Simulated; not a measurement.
# Se_N in GaN (P6_3mc), charge −1, part 2 of 2

Wanted: the geometry of Se_N at charge −1 in GaN (P6_3mc), and the states that it brings. We take a cell of 72 host atoms with 1 N taken out and 1 Se put in.

Plane-wave PAW DFT, r2SCAN; relaxation and single points of a defect supercell at fixed charge in a uniform background.

So far: The starting structure; Geometry, r2SCAN.

## (3) Single point on the relaxed structure

Level of this step: plane-wave PAW DFT, r2SCAN; single point of a charged defect supercell on the structure relaxed with r2SCAN; PAW set soft_1.

The relaxed structure is kept and the sampling changed to a 2×2×2 shifted mesh. This run also reports how far each state near the gap is spread, and the spin density at the nuclei.

The sampling is now a 2×2×2 shifted mesh.

Input file qm1_M2.point/input.yaml:

```yaml
crystal:
  checkpoint: "../qm1_M2.relax.run"
  host: checkpoint
total_charge: -1
basis:
  ecutwfc: 500
  xc_grid: 2
hamiltonian:
  xc: r2scan
  pseudopotentials: { kind: paw, paw: { folder: soft_1 } }
kpoints:
  mp_grid: { grid: [2, 2, 2], shift: [0.5, 0.5, 0.5] }
magnetization:
  spin_polarized: true
  initial_magnetization: 2
  spin_locking: { lock_magnetization: hard }
scf:
  occupations: { method: fermi_dirac, width: 0.01 }
  max_iter: 100
output:
  forces: true
  eigenvalues: true
  charged_corrections:
    epsilon: [5.83, 5.83, 6.02]
    static_epsilon: [10.1, 10.1, 11.19]
    defect_position: [0.555556, 0.444444, 0.437947]
  eigenstates: { localisation: true }
  populations: true
  efg: {}
checkpoint:
  read: "../qm1_M2.relax.run"
  write: "../qm1_M2.point.run"
  compress: false
  write_wavefunctions: false
  write_every: 100000
```

On the command line:

```sh
$ dft run input.yaml --threads 8 --pin off --max-ram 15073MiB --backend cpu --events-out ev --progress --plain --runs-dir out
```

Numbers of over 12 decimals in the logs are rounded to 6 here.

The program printed:

```text
[...]
crystal.checkpoint: the structure is that of <dir>, a `relax` run, at its step 9: its result, under r2scan at a charge of -1 e; 72 atoms read, 0 with a starting moment; crystal.structure_sha256 for this input is
[...]
Crystal: 72 atoms, lattice volume = 818.845 Å³
Basis set: ecut = 500 eV, 20899 PW (Γ), exchange–correlation on 144×144×160 points (8 copies of the dense FFT grid, shifted against one another)
Bands: 403, of which v1, the nominal top of the filled ones, is band 330 counted from 1 (329 counted from 0)
Symmetry: 1 space group operations
[...]
k-points: 4 of 8 (time reversal used)
[...]
Stability of the state it starts from, as read at its close in the collinear treatment: not read, because the mixer in use, unlike msr1, does not test its closes by its own steps (another_mixer); its run was given moments
Starting moments: Σ|m| = 2 μB on 72 of 72 sites; this step starts from the density that it was given
[...]
SCF iter  12: F=-155425.273549 eV  HF=-155425.273549 eV  |F-HF|=2.62e-10  |Δ(HF+E_count)|=  7.57e-10  Δρ=7.47e-7 (↑7.47e-7 ↓7.31e-7)  dr2=9.40e-9  dr2_τ=7.27e-11  dr2_m=3.07e-10  M=2.000 μB ∫|m|=2.212 μB  ethr=4.43e-12  ⟨swp⟩=3.0  Hψ=6602  notcnv=0
SCF 1 converged in 12 iterations: F = -155425.273549 eV  dr2 = 9.40e-9
[...]
this state was not tested for a lower state beside it, because the mixer in use, unlike msr1, does not test its closes by its own steps (another_mixer; see scf.mixing.algorithm and scf.lower_state_search)
SCF converged after 12 iterations
Magnetization: 2.0000 μB (331.0000 up, 329.0000 down)
Absolute magnetization: 2.2000 μB (∫|ρ↑−ρ↓|, with the PAW one-centre terms)
[...]
Per-site moments (μB) at R_I (Å): [(0.0030897, 0.792002), (0.00344851, 0.789989), (0.070968, 0.789989), [... 69 left out ...]
Free energy (F): -155425.273549 eV
[...]
Internal energy: -155425.273549 eV  (E = F + TS)
E sigma→0 (E₀):  -155425.273549 eV
Entropy (-TS):   -0.000000 eV (-0.000 meV/atom)
Fermi energy:    13.073619 (↑ 13.347606, ↓ 11.395011) eV
[...]
--- Forces (eV/Å), atoms counted from 1 ---
  atom   1  Ga    -0.01592895     0.00708507    -0.00601416
  atom   2  Ga     0.01308972    -0.00180830     0.01158759
  atom   3  N      0.00688867    -0.00841298    -0.00106909
  [... 7 atoms left out ...]
  atom  11  N      0.00360114     0.02097496     0.00593135
  [... 14 atoms left out ...]
  atom  26  Ga     0.02799217     0.05569418     0.01416654
  [... 6 atoms left out ...]
  atom  33  Ga    -0.01102695     0.00935139    -0.00237030
  atom  34  Ga     0.00038648    -0.00136826     0.00838855
  atom  35  Se     0.01450064    -0.00355433     0.01026102
  atom  36  N     -0.01233256     0.00124225    -0.01747221
  atom  37  Ga    -0.02225114     0.01083260     0.02808658
  [... 5 atoms left out ...]
  atom  43  N     -0.02809223    -0.00737052    -0.00618357
  [... 14 atoms left out ...]
  atom  58  Ga    -0.04802181    -0.05269055     0.00809974
  [... 14 atoms left out ...]
  max |Σ_I F_I| component: 2.72e-3 eV/Å
--- PAW observables at the nuclei: V_zz in 10²¹ V/m², potentials from the cell's mean, atoms counted from 1 ---
  [... 4 lines on atoms farther from the defect left out ...]
  atom   3  N  V_zz =    -2.020094   η = 0.2800   by run symmetry: allowed
            electrostatic potential = -518.651470 V   contact ρ = 1413.201131 e/Å³   contact ρ_s (e/Å³): all electrons +1.523368, valence +1.550512
  [... 14 lines on atoms farther from the defect left out ...]
  atom  11  N  V_zz =    -1.345979   η = 0.7834   by run symmetry: allowed
[...]
atom  26  Ga V_zz =    +4.596905   η = 0.4522   by run symmetry: allowed
[...]
atom  33  Ga V_zz =    +9.196144   η = 0.0719   by run symmetry: allowed
[...]
atom  34  Ga V_zz =    +8.276690   η = 0.2118   by run symmetry: allowed
[...]
atom  35  Se V_zz =    -5.054090   η = 0.7400   by run symmetry: allowed
[...]
atom  36  N  V_zz =    +0.955190   η = 0.6282   by run symmetry: allowed
[...]
atom  37  Ga V_zz =    -3.015960   η = 0.9766   by run symmetry: allowed
[...]
atom  43  N  V_zz =    -1.351057   η = 0.7820   by run symmetry: allowed
[...]
atom  58  Ga V_zz =    +4.994657   η = 0.4101   by run symmetry: allowed
[...]
F Makov-Payne    = n/a  (the rows are of the electrons' constant alone; dft place-levels tells what screens the charge)
[...]
--- Band table (eV; the first three rows and the last of 8) ---
[...]
[... further k-points left out ...]
--- Löwdin populations: 72 sites ---
  site symbol       q [e]    m [muB]
     0     Ga     12.1579     0.0121
     1     Ga     12.1556     0.0139
     2      N      5.8336     0.0909
  [... 7 atoms left out ...]
    10      N      5.8263     0.0077
  [... 14 atoms left out ...]
    25     Ga     12.4201     0.2465
  [... 6 atoms left out ...]
    32     Ga     12.2769     0.0054
    33     Ga     12.2848     0.0053
    34     Se     16.0394    -0.0077
    35      N      5.8283     0.0059
    36     Ga     12.1836     0.0441
  [... 5 atoms left out ...]
    42      N      5.8264     0.0083
  [... 14 atoms left out ...]
    57     Ga     12.4134     0.2346
  [... 14 atoms left out ...]
  spilling = 0.001832 (of n_electrons = 660.000000)
```

Elapsed: 3.4 min, on 8 threads of Arm Neoverse V2, shared host; peak memory 10 GiB.

Under r2SCAN at a 2×2×2 shifted mesh the largest force component on this structure is 0.15 eV/Å, so it isn't at rest in these settings.

States next to the filling edge at the first k-point, on the run's own zero (eigenstates.tsv). The participation number counts the atoms that a state is spread over, of 72; bands count from 0.

```
spin  band  energy (eV)  occupation  participation  largest share on  share
down   323        9.087        1.00           40.2               N47   0.04
down   324        9.177        1.00           42.1              Se35   0.05
down   325        9.229        1.00           38.7              Se35   0.06
down   326        9.307        1.00           26.1              Se35   0.10
down   327        9.433        1.00           40.7              Se35   0.07
down   328        9.560        1.00           23.1              Se35   0.11
down   329       13.532        0.00           64.1              Ga58   0.03
down   330       14.041        0.00           30.4              Ga26   0.10
down   331       14.366        0.00           61.5               N55   0.03
down   332       14.457        0.00           59.5              Ga58   0.04
down   333       14.544        0.00           63.9              Se35   0.03
  up   325        9.185        1.00           37.6              Se35   0.07
  up   326        9.248        1.00           28.3              Se35   0.09
  up   327        9.390        1.00           41.1              Se35   0.07
  up   328        9.507        1.00           24.0              Se35   0.11
  up   329       12.948        1.00           23.0              Ga26   0.13
  up   330       13.074        1.00           19.5              Ga58   0.14
  up   331       13.989        0.00           62.8              Ga58   0.04
  up   332       14.358        0.00           58.9              Ga34   0.03
  up   333       14.480        0.00           62.6              Ga18   0.03
  up   334       14.637        0.00           61.5               N71   0.03
  up   335       14.729        0.00           59.4              Ga34   0.03
```

Under r2SCAN at the first k-point of a 2×2×2 shifted mesh, the highest filled state is spin up, spread over 19 of 72 atoms, and the lowest empty one, 0.46 eV above it, is spin down, spread over 64 of 72 atoms.

Valence electrons by atom (Löwdin), nearest atoms first, with the excess over far atoms of the same element, which can also hold differences between inequivalent host sites (the log counts sites from 0):

```
atom  distance from the centre (Å)  electrons  excess
Se35                          0.14     16.039       -
Ga34                          2.21     12.285   0.115
Ga33                          2.26     12.277   0.107
Ga26                          2.49     12.420   0.250
Ga58                          2.49     12.413   0.244
 N36                          3.22      5.828  -0.002
 N11                          3.23      5.826  -0.004
 N43                          3.24      5.826  -0.004
```

The largest moments in the atoms' spheres: N19 0.08, N27 0.08, N59 0.08, N3 0.07, N67 0.07, N32 0.06 μB.

Contact couplings A = (2/3) μ0 ge μB gN μN ρs / (2S h), for each element's most abundant magnetic isotope:

```
atom  isotope  distance from the centre (Å)  contact spin density (e/Å³)  A (MHz)
Ga26     69Ga                          2.49                         7.61    606.2
Ga58     69Ga                          2.49                         7.24    577.2
Ga37     69Ga                          3.24                         2.39    190.4
Ga13     69Ga                          4.56                         1.04     83.0
Ga45     69Ga                          4.56                         1.01     80.6
Ga57     69Ga                          3.77                        0.846     67.5
Ga25     69Ga                          3.76                        0.806     64.2
Ga65     69Ga                          3.76                        0.800     63.8
Ga66     69Ga                          3.74                        0.753     60.0
 Ga5     69Ga                          4.57                        0.748     59.6
```

## (4) What came out

| Property | Result |
| --- | --- |
| charge | −1 |
| total moment | 2.00 μB, locked in the input |
| energy over the lowest state of this charge, uncorrected | 0.55 eV |
| energy gained in the first finished relaxation of this state as set up | 9.92 eV, from the randomly displaced start |
| largest displacement from the ideal sites | 0.55 Å |
| neighbours of Se35 | Ga 2.31, Ga 2.33, Ga 2.41, Ga 2.41, N 3.15, N 3.15, Ga 3.18, N 3.20, N 3.20 Å |
| move of Se35 off its site | 0.14 Å |
| highest filled state at the first k-point | spin up, spread over 19 of 72 atoms |
| lowest empty state at the first k-point | 0.46 eV above it, spin down, spread over 64 of 72 atoms |

At charge −1 the cell relaxes by 9.92 eV from its start (a figure that depends in part on that start) in its first finished relaxation; after the last one (r2SCAN) atoms stand up to 0.55 Å from the ideal sites; at the first k-point the highest filled state is spread over 19 of 72 atoms and the lowest empty one lies 0.46 eV above it. Another run of this charge, with another spin or start, lies 0.55 eV lower under r2SCAN at a 2×2×2 shifted mesh, so this is not the ground state. The energy fell by 9.917 eV from the randomly displaced start; against the sites as typed, Ga26 ends farthest off, by 0.55 Å, once the mean shift is taken out. Under r2SCAN the spin or a carrier reads as spread out; as far as it is, those hyperfine couplings shrink as the cell grows and aren't those of a centre alone. Keep in mind: r2SCAN makes the gap too small and tends to spread out bound carriers; force components of up to 0.15 eV/Å remain in a run at the final settings.

[Logs are printed without paths, hosts, clocks, repeated set-up lines and the standing remarks that a program may print on its own settings, such as how far it seeks lower states.]

[Hosts, paths, dates, database ids (printed as entryN), source tags and the programs' standing remarks are cut or masked in the printed files.]

[A defect's name tells the site on which it was built; relaxed atoms can leave that site.]

[For some hosts the program warned that the k-mesh of the response run may be too coarse for force constants and the static dielectric constant; such warnings are not shown here.]
